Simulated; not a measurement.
# Angle-resolved view of the (111) face of rock-salt TaC (slab Ta5C6)

How far below the vacuum do the levels of the (111) face of rock-salt TaC (slab Ta5C6) lie, and where along the normal do they sit?

Program: an electronic-structure code. Level of theory: DFT, PBEsol, plane-wave PAW, default files, scalar-relativistic, in the first sound run; inputs show where later runs differ. Results are calculated unless marked as measured.

The database entry behind the starting cell differs from later determinations by our own check (0.1 to 0.3 % short, probably kX units), so it need not match the best structure at ambient conditions.

## (1) The structure

It takes space group Fm-3m (No. 225, cubic). Conventional cell: a = 4.446 Å, b = 4.446 Å, c = 4.446 Å, α = 90.00°, β = 90.00°, γ = 90.00°. Nearest to Ta lie 6 C at 2.22 Å. Nearest to C lie 6 Ta at 2.22 Å. Farther neighbours are not listed.

Coordinates:

```cif
data_structure
_symmetry_space_group_name_H-M 'Fm-3m'
_symmetry_Int_Tables_number 225
_cell_length_a 4.4460
_cell_length_b 4.4460
_cell_length_c 4.4460
_cell_angle_alpha 90.000
_cell_angle_beta 90.000
_cell_angle_gamma 90.000
_cell_volume 87.88
loop_
_atom_site_label
_atom_site_type_symbol
_atom_site_symmetry_multiplicity
_atom_site_Wyckoff_symbol
_atom_site_fract_x
_atom_site_fract_y
_atom_site_fract_z
_atom_site_occupancy
Ta1 Ta 4 a 0.00000 0.00000 0.00000 1
C1 C 4 b 0.50000 0.00000 0.00000 1
```

## (2) The crystal that the slab is cut from

The crystal itself, as given and without relaxation, is the reference for what the surface changes.

input.yaml

```yaml
crystal:
  lattice:
    - [0.0, 2.223, 2.223]
    - [2.223, 0.0, 2.223]
    - [2.223, 2.223, 0.0]
  atoms:
    - { symbol: Ta, position: [0.0, 0.0, 0.0] }
    - { symbol: C, position: [0.5, 0.5, 0.5] }
kpoints:
  mp_grid: { grid: [16, 16, 16] }
scf:
  occupations: { method: fermi_dirac, width: 0.05 }
  n_extra_bands: 12
hamiltonian:
  xc: pbesol
  pseudopotentials: { kind: paw }
output:
  forces: true
  stress: true
  efg: { contact_densities: true }
  dos:
    projected: true
    de: 0.05
    e_range: [-30, 12]
    nscf_kmesh: { grid: [22, 22, 22] }
```

On the command line:

```
dft run input.yaml --threads 4 --pin off --max-ram 8192MiB --backend cpu --events-out ev --progress --plain --runs-dir out
```

Numbers of over 12 decimals in the logs are rounded to 6 here.

The log of the run:

```text
scf.n_extra_bands = 12 over 9 filled bands (N_el = 17.0): the run solves 21 bands
Ta: output.efg is read without spin–orbit coupling, which moves field gradients at and beside such atoms by some per cent and up to a factor of two; PAW files take it under magnetization.noncollinear and magnetization.spin_orbit
Engine: dft, aarch64-unknown-linux-gnu
Pseudopotentials: kind: paw
Pseudopotential: Ta, paw, valence charge 13, recommended cutoff 420 eV (normal), Ta.paw
Pseudopotential: C, paw, valence charge 4, recommended cutoff 420 eV (normal), C.paw
Functional definition: PBEsol
  exchange = pbesol_x
  correlation = pbesol_c
Crystal: 2 atoms, lattice volume = 21.971 Å³
Basis set: ecut = 420 eV, 411 PW (Γ), exchange–correlation on 48×48×48 points (8 copies of the dense FFT grid, shifted against one another)
Bands: 21, of which v1, the nominal top of the filled ones, is band 9 counted from 1 (8 counted from 0)
Symmetry: 48 space group operations
Space group: Fm-3m (ITA 225), of the structure as read, at distance tolerance 2.8e-5 Å
k-points: 145 of 4096
Non-local potential: Ta, projectors of the file, l = 0: 3, l = 1: 2, l = 2: 2, l = 3: 1
Non-local potential: C, projectors of the file, l = 0: 2, l = 1: 2, l = 2: 1
PAW form: soft (Blöchl's): semilocal exchange-correlation on the pseudo side does not see the compensation charge
PAW frozen core: Ta, regenerated for the run's functional, and the local potential with it (the file was generated under x = pbe(κ = 0.804, μ = 0.219515), c = pbe(β = 0.066725))
PAW frozen core: C, regenerated for the run's functional, and the local potential with it (the file was generated under x = pbe(κ = 0.804, μ = 0.219515), c = pbe(β = 0.066725))
PAW one-centre angular grid: Ta, 590 points (default); XC on 64 Gauss nodes
PAW one-centre angular grid: C, 110 points (default); XC on 64 Gauss nodes
Initial density: superposition of atomic densities (neutral atoms: chi_scale 0, normalization atom), corrected by the library's trained network
Initial wavefunctions: pseudopotential atomic-orbital guess
Functional: x = pbesol(κ = 0.804, μ = 0.123457), c = pbesol(β = 0.046)
SCF iter   1: F=—  HF=-10054.554162 eV  |F-HF|=—  |Δ(HF+E_count)|=         —  Δρ=8.74e-3  dr2=2.01e-2  ethr=1.77e-3  ⟨swp⟩=6.1  Hψ=14665  notcnv=0  defer=229
preconditioner: auto → none  [metal: Δε(μ)=0.038 eV  Ē_g=19.558 eV  σ=0.050 eV  W_gap=0.19  n_scr=8 (ndim 8)  ℏωp=23.8 eV  f_vac=0.000  D(μ)=0.37/eV (n_scr^D=0)  sad-step TF]
SCF iter   2: F=—  HF=-10054.551580 eV  |F-HF|=—  |Δ(HF+E_count)|=   2.58e-3  Δρ=6.10e-3  dr2=1.03e-2  ethr=1.18e-4  ⟨swp⟩=1.0  Hψ=4205  notcnv=0  defer=329
SCF iter   3: F=—  HF=-10054.549143 eV  |F-HF|=—  |Δ(HF+E_count)|=   2.44e-3  Δρ=8.02e-4  dr2=1.27e-4  ethr=6.03e-5  ⟨swp⟩=2.0  Hψ=2906  notcnv=0  defer=329
SCF iter   4: F=—  HF=-10054.549083 eV  |F-HF|=—  |Δ(HF+E_count)|=   6.02e-5  Δρ=6.11e-5  dr2=4.02e-7  ethr=7.45e-7  ⟨swp⟩=1.7  Hψ=2643  notcnv=0  defer=329
SCF iter   5: F=—  HF=-10054.549084 eV  |F-HF|=—  |Δ(HF+E_count)|=   6.78e-7  Δρ=1.59e-5  dr2=5.26e-8  ethr=2.36e-9  ⟨swp⟩=2.3  Hψ=3331  notcnv=0  defer=329
SCF iter   6: F=-10054.549084 eV  HF=-10054.549084 eV  |F-HF|=2.91e-10  |Δ(HF+E_count)|=   9.40e-9  Δρ=2.17e-6  dr2=6.78e-10  ethr=3.10e-10  ⟨swp⟩=6.9  Hψ=12129  notcnv=0
SCF 1 converged in 6 iterations: F = -10054.549084 eV  dr2 = 6.78e-10
  greatest PAW one-centre occupation: 1.000 electrons in one spin orbital (limit 2), on the Ta atom at site 0 (counted from 0), in its partial waves of l = 0
NSCF: frozen V_eff on 328 k-points
SCF converged after 6 iterations
Free energy (F): -10054.549084 eV
Harris-Foulkes:  -10054.549084 eV  (|F-HF|=2.91e-10)
Internal energy: -10054.546010 eV  (E = F + TS)
E sigma→0 (E₀):  -10054.547547 eV
Entropy (-TS):   -0.003074 eV (-1.537 meV/atom)
Fermi energy:    19.972434 eV
--- Per-component energies (eV) ---
  E_band       = -64.135426
  E_kinetic    = 457.082934
  E_local      = -551.030549  (includes V_loc(G=0)·N_el)
  E_nonlocal   = 43.785994
  E_hartree    = 186.873339
  E_xc         = -266.403782
  E_vxc        = -265.381057  (∫ρ·V_xc dr)
  E_paw        = -8367.990802  (= ΣΔE_a)
  E_vpaw       = -122.339565  (= ΣTr[D̂ρ^β])
  E_aug_tail   = 0.000135  (compensation charges beyond the density's cutoff)
  E_ewald      = -1557.098026
  E_core_change = 0.234747  (= ΣΔE_core)
  E_smearing   = -0.003074  (= −TS)
  E_closure    = -0.000000  (closes the sum)
  Σ components = -10054.549084   (vs F -10054.549084, Δ=0.00e0)
--- Forces (eV/Å), atoms counted from 1 ---
  atom   1  Ta    -0.00000000    -0.00000000    -0.00000000
  atom   2  C      0.00000000    -0.00000000     0.00000000
  max |Σ_I F_I| component: 4.54e-30 eV/Å
--- Stress (GPa, compression-positive) ---
       -1.460587       0.000000      -0.000000
       -0.000000      -1.460587       0.000000
       -0.000000      -0.000000      -1.460587
  P = ⅓ Tr σ = -1.4606 GPa (-14.606 kbar)
--- PAW observables at the nuclei: V_zz in 10²¹ V/m², potentials from the cell's mean, atoms counted from 1 ---
  atom   1  Ta V_zz =    +0.000000   η = 0.0000   by run symmetry: forbidden
            electrostatic potential = -14500.631741 V   contact ρ = 8144140.310686 e/Å³
  atom   2  C  V_zz =    +0.000000   η = 0.0000   by run symmetry: forbidden
            electrostatic potential = -430.661749 V   contact ρ = 861.324542 e/Å³
--- Band table (eV; the first three rows and the last of 145) ---
  k-point 0: bands = [... 5 lower, 18.6299, 18.6299, 18.6299, 19.5421, 19.5421, 19.5421, 20.6504, 20.6504, ... 8 higher]
  k-point 1: bands = [... 5 lower, 18.0405, 18.3902, 18.3902, 19.1492, 19.1492, 19.8942, 21.5035, 21.5035, ... 8 higher]
  k-point 2: bands = [... 5 lower, 17.0118, 17.5258, 17.5258, 19.3081, 19.3081, 20.3077, 22.8603, 22.8603, ... 8 higher]
  k-point 144: bands = [... 5 lower, 14.6828, 14.9819, 14.9819, 21.6256, 21.6256, 24.1548, 25.0027, 26.4849, ... 8 higher]
```

Wall time 5.7 s (4 threads of Arm Neoverse N1, shared host); peak memory 0.4 GiB.

This step gave:

```
free energy                                    : -10054.5491 eV
energy at zero smearing                        : -10054.5475 eV
smearing term TS                               : 0.003074 eV
Fermi energy                                   : 19.97 eV
symmetry operations                            : 48
pressure                                       : -1.461 GPa
zero of energy                                 : Fermi level
share of occupied states in no projected shell : 0.0062 of the occupied states in the window
DOS at the Fermi level                         : 0.6203 states/eV/cell
```

Recipe: projected DOS times atomic cross section and asymmetry factor (unpolarised light, 54.7° from the beam), occupied states only, Fermi edge at 20 K, a Lorentzian width of 0.05 eV growing by 0.03 eV per eV of binding energy, and a resolution of 0.1 eV. The files freeze Ta 4f, so the spectra stop above those lines. Curves are cut 10 eV under the photon energy, above any shell that the free atom's threshold puts out of reach, or at the lower edge of the window: 11.2 eV at 21.2 eV, 16.3 eV at 40.8 eV, 16.3 eV at 1486.7 eV and 16.3 eV at 8047.8 eV. Matrix elements of the solid and inelastic losses aren't modelled, nor non-dipole terms, which matter above 3 keV.

Share of each shell in the spectrum's area (%), by photon energy:

```
shell  21.2 eV  40.8 eV  1486.7 eV  8047.8 eV
Ta 6s      0.0      0.1        2.2        8.2
Ta 5d     64.5     59.7       89.2       87.0
 C 2s      0.7      7.8        7.6        3.6
 C 2p     34.7     32.3        0.6        0.1
```

At the Fermi level the DOS is 0.62 states/eV a cell, and on the broadened curves Ta 5d holds 70 % of the total there.

## (3) Relaxation

System of this step: Ta5C6. The cell holds 11 atoms: 6 C and 5 Ta. Cell: a = 3.144 Å, b = 3.144 Å, c = 28.834 Å, α = 90.0°, β = 90.0°, γ = 60.0°. It derives from TaC. How the cell was made: not stoichiometric; both faces alike. Regions: L1, 1 atom (1 C); L2, 1 atom (1 Ta); L3, 1 atom (1 C); mid, 3 atoms (2 C and 1 Ta); rest, 5 atoms (3 Ta and 2 C). Vacuum lies along c.

Levels and vacuum steps follow bond lengths, so the atoms are relaxed first. 4 atoms are held to stand for the bulk.

input.yaml

```yaml
crystal:
  lattice:
    - [3.1437967492, 0.0, 0.0]
    - [1.5718983746, 2.7226078491, 0.0]
    - [0.0, 0.0, 28.8344964841]
  atoms:
    - { symbol: C, position: [0.666666667, 0.666666667, 0.722554545] }
    - { symbol: Ta, position: [0.333333333, 0.333333333, 0.678043636] }
    - { symbol: C, position: [0.0, 0.0, 0.633532727] }
    - { symbol: Ta, position: [0.666666667, 0.666666667, 0.589021818] }
    - { symbol: C, position: [0.333333333, 0.333333333, 0.544510909] }
    - { symbol: Ta, position: [0.0, 1.0, 0.5] }
    - { symbol: C, position: [0.666666667, 0.666666667, 0.455489091] }
    - { symbol: Ta, position: [0.333333333, 0.333333333, 0.410978182] }
    - { symbol: C, position: [0.0, 0.0, 0.366467273] }
    - { symbol: Ta, position: [0.666666667, 0.666666667, 0.321956364] }
    - { symbol: C, position: [0.333333333, 0.333333333, 0.277445455] }
kpoints:
  mp_grid: { grid: [12, 12, 1] }
scf:
  occupations: { method: fermi_dirac, width: 0.05 }
  n_extra_bands: 10
hamiltonian:
  xc: pbesol
  pseudopotentials: { kind: paw }
output:
  forces: true
  write_potential: true
  volumetric_format: []
relax:
  f_tol: 0.03
  max_steps: 45
  constraints: [{ sites: [3, 4, 5, 6] }]
```

The log of the run:

```text
Warning: crystal.symmetry: narrowed to the stabiliser of the relax constraints — unitary ops 12 → 6; lowered at sites 3, 7 (the operations that carried what is held of a site onto what its image site leaves free; the constrained walk keeps no symmetry that its constraints do not admit)
[...]
Crystal: 11 atoms, lattice volume = 246.804 Å³
Basis set: ecut = 420 eV, 4789 PW (Γ), exchange–correlation on 48×48×400 points (8 copies of the dense FFT grid, shifted against one another)
Bands: 55, of which v1, the nominal top of the filled ones, is band 45 counted from 1 (44 counted from 0)
Symmetry: 6 space group operations
k-points: 19 of 144 (time reversal used)
[...]
SCF iter   1: F=—  HF=-50512.470481 eV  |F-HF|=—  |Δ(HF+E_count)|=         —  Δρ=1.05e-2  dr2=2.76e0  ethr=1.77e-3  ⟨swp⟩=7.8  Hψ=4898  notcnv=0  defer=24
[...]
SCF iter   6: F=-50512.337429 eV  HF=-50512.337431 eV  |F-HF|=2.12e-6  |Δ(HF+E_count)|=   9.97e-7  Δρ=2.52e-5  dr2=3.74e-6  ethr=2.53e-8  ⟨swp⟩=14.3  Hψ=10774  notcnv=0
SCF 1 converged in 6 iterations: F = -50512.337429 eV  dr2 = 3.74e-6
  Residual-converged pass: ⟨swp⟩=1.0  Hψ=1121  notcnv=0  max |occ|·‖R‖ = 6.9e-9 eV (tolerance 1.0e-8 eV)  dr2=3.74e-6  dr2_onsite=1.94e-8  max |Δocc| = 2.4e-10
[...]
relax step   1: F+E_penalty+E_count = -50512.33742910 eV  Δ(F+E_penalty+E_count) = +0.000e0 eV  max|allowed force component| = 3.509e0 eV/Å  Δτ_max = 0.0000 Å  (6 SCF iters, dr2 threshold 2.25e-5 eV, accepted)
[...]
SCF iter   1: F=—  HF=-50513.833141 eV  |F-HF|=—  |Δ(HF+E_count)|=         —  Δρ=2.44e-2  dr2=9.77e0  ethr=3.10e-3  ⟨swp⟩=6.1  Hψ=2594  notcnv=0  defer=45
[...]
SCF iter   7: F=-50513.275607 eV  HF=-50513.275631 eV  |F-HF|=2.41e-5  |Δ(HF+E_count)|=   1.43e-5  Δρ=4.41e-5  dr2=2.78e-5  ethr=1.12e-7  ⟨swp⟩=13.9  Hψ=11595  notcnv=0
SCF 2 converged in 7 iterations: F = -50513.275607 eV  dr2 = 2.78e-5
relax step   2: F+E_penalty+E_count = -50513.27560654 eV  Δ(F+E_penalty+E_count) = -9.382e-1 eV  max|allowed force component| = 1.246e0 eV/Å  Δτ_max = 0.1947 Å  (7 SCF iters, dr2 threshold 1.00e-4 eV, accepted)
iter 1 solved again at ethr=2.46e-4 eV; its pass at ethr=3.10e-3 eV (dr2=2.19e-1 eV) is discarded
[...]
SCF iter   5: F=-50513.368043 eV  HF=-50513.368059 eV  |F-HF|=1.59e-5  |Δ(HF+E_count)|=   2.59e-5  Δρ=7.03e-5  dr2=2.62e-5  ethr=1.09e-7  ⟨swp⟩=13.6  Hψ=11980  notcnv=0
SCF 3 converged in 5 iterations: F = -50513.368043 eV  dr2 = 2.62e-5
[...]
relax step   3: F+E_penalty+E_count = -50513.36804312 eV  Δ(F+E_penalty+E_count) = -9.244e-2 eV  max|allowed force component| = 2.475e-1 eV/Å  Δτ_max = 0.0928 Å  (5 SCF iters, dr2 threshold 9.70e-5 eV, accepted)
[...]
relax step   4: F+E_penalty+E_count = -50513.37969642 eV  Δ(F+E_penalty+E_count) = -1.165e-2 eV  max|allowed force component| = 4.316e-2 eV/Å  Δτ_max = 0.0427 Å  (6 SCF iters, dr2 threshold 3.83e-6 eV, accepted)
SCF iter   1: F=—  HF=-50513.380357 eV  |F-HF|=—  |Δ(HF+E_count)|=         —  Δρ=5.07e-4  dr2=2.08e-3  ethr=1.62e-5  ⟨swp⟩=2.1  Hψ=1490  notcnv=0  defer=44
[...]
SCF iter   6: F=-50513.379868 eV  HF=-50513.379867 eV  |F-HF|=5.47e-8  |Δ(HF+E_count)|=   9.29e-8  Δρ=1.85e-6  dr2=8.36e-9  ethr=1.12e-10  ⟨swp⟩=12.8  Hψ=8777  notcnv=0
SCF 5 converged in 6 iterations: F = -50513.379868 eV  dr2 = 8.36e-9
relax step   5: F+E_penalty+E_count = -50513.37986750 eV  Δ(F+E_penalty+E_count) = -1.711e-4 eV  max|allowed force component| = 5.930e-3 eV/Å  Δτ_max = 0.0047 Å  (6 SCF iters, accepted)
NSCF: frozen V_eff on 19 k-points
the band table was solved once a step of the walk had ended and its energy, with any forces and stress, was formed, with the checks that follow a solve (6005 applications of the Hamiltonian). They found nothing against the state; the energy, forces and stress were not computed again (output.eigenvalues in the input reference)
WARN: The output density's exchange-correlation potential varies sharply where the density is thin. Do not read a vacuum level from v_tot or v_xc, or from such a field of the output density. On a cell that repeats whose density bears no net charge and no dipole along the vacuum's axis use v_es (v_loc + v_h of the components); under efield.dipole_correction with no amplitude use v_es + v_field, which holds any externa [...]
SCF converged after 6 iterations
Free energy (F): -50513.379868 eV
[...]
Internal energy: -50513.353942 eV  (E = F + TS)
E sigma→0 (E₀):  -50513.366905 eV
Entropy (-TS):   -0.025926 eV (-2.357 meV/atom)
Fermi energy:    5.071790 eV
[...]
--- Forces (eV/Å), atoms counted from 1 ---
  atom   1  C     -0.00000000     0.00000000    -0.00087843
  atom   2  Ta     0.00000000     0.00000000     0.00252398
  atom   3  C     -0.00000000     0.00000000     0.00593025
  atom   4  Ta     0.00000000     0.00000000     0.28813899
  atom   5  C     -0.00000000    -0.00000000    -0.22272768
  atom   6  Ta    -0.00000000     0.00000000    -0.06948580
  atom   7  C      0.00000000     0.00000000    -0.00236853
  atom   8  Ta    -0.00000000    -0.00000000    -0.00375552
  atom   9  C      0.00000000     0.00000000     0.00155180
  atom  10  Ta    -0.00000000    -0.00000000    -0.00081891
  atom  11  C     -0.00000000    -0.00000000     0.00188651
  max |Σ_I F_I| component: 3.36e-6 eV/Å
--- Band table (eV; the first three rows and the last of 19) ---
  k-point 0: bands = [... 41 lower, 4.7132, 4.7132, 4.8963, 5.1229, 5.1229, 5.7148, 5.7148, 5.8121, ... 6 higher]
  k-point 1: bands = [... 41 lower, 3.8891, 4.0488, 4.9312, 5.4010, 5.4505, 5.9963, 6.0826, 6.3132, ... 6 higher]
  k-point 2: bands = [... 41 lower, 3.8042, 3.8869, 4.2516, 5.2249, 5.3089, 5.9959, 6.6433, 6.7012, ... 6 higher]
  k-point 18: bands = [... 41 lower, 4.4246, 5.0013, 5.0125, 6.3081, 6.3774, 6.4342, 7.2959, 7.3134, ... 6 higher]
--- Relaxed structure (5 steps of the walk, 5 accepted, 0 SCFs on fresh bases) ---
  F+E_penalty+E_count = -50513.37986750 eV   max|allowed force component| = 5.930e-3 eV/Å
  atoms:
    - { symbol: C, position: [0.666667, 0.666667, 0.714940] }
    - { symbol: Ta, position: [0.333333, 0.333333, 0.680638] }
    - { symbol: C, position: [-2.5498995384249514e-18, 0, 0.631029] }
    - { symbol: Ta, position: [0.666667, 0.666667, 0.589022] }
    - { symbol: C, position: [0.333333, 0.333333, 0.544511] }
    - { symbol: Ta, position: [0.0, 1.0, 0.500000] }
    - { symbol: C, position: [0.666667, 0.666667, 0.455489] }
    - { symbol: Ta, position: [0.333333, 0.333333, 0.410077] }
    - { symbol: C, position: [2.0132344458408635e-18, 0, 0.368444] }
    - { symbol: Ta, position: [0.666667, 0.666667, 0.318686] }
    - { symbol: C, position: [0.333333, 0.333333, 0.284463] }
```

Elapsed: 54 s, on 4 threads; peak memory 0.75 GiB; 3.5 min of CPU time.

Relaxation path:

```
step  energy less that of the first step (eV)  largest force component (eV/Å)
   1                                   0.0000                          3.5090
   2                                  -0.9382                          1.2456
   3                                  -1.0306                          0.2475
   4                                  -1.0423                          0.0432
   5                                  -1.0424                          0.0059
```

The atoms that moved most (Å):

```
atom     dx     dy      dz  length
  C1  0.000  0.000  -0.220   0.220
 C11  0.000  0.000   0.202   0.202
Ta10  0.000  0.000  -0.094   0.094
 Ta2  0.000  0.000   0.075   0.075
  C3  0.000  0.000  -0.072   0.072
  C9  0.000  0.000   0.057   0.057
 Ta8  0.000  0.000  -0.026   0.026
```

Numbers from this step:

| Quantity | Value |
| --- | --- |
| free energy | -50513.3799 eV |
| energy at zero smearing | -50513.3669 eV |
| smearing term TS | 0.02593 eV |
| Fermi energy | 5.072 eV |
| symmetry operations | 6 |
| work function, upper face | 7.171 eV |
| work function, lower face | 7.171 eV |

The relaxation ends 95 meV an atom lower, with a largest force component of 0.0059 eV/Å on the free atoms.

(Continued in part 2 of 4.)

[Logs are printed without paths, hosts, clocks, repeated set-up lines and the standing remarks that a program may print on its own settings, such as how far it seeks lower states.]

[Hosts, paths, dates, database ids (printed as entryN), source tags and the programs' standing remarks are cut or masked in the printed files.]

[Maps of the electrostatic potential energy from the program leave out the sawtooth potential of an applied field or a dipole correction, so their vacuum need not be flat; work functions include it.]
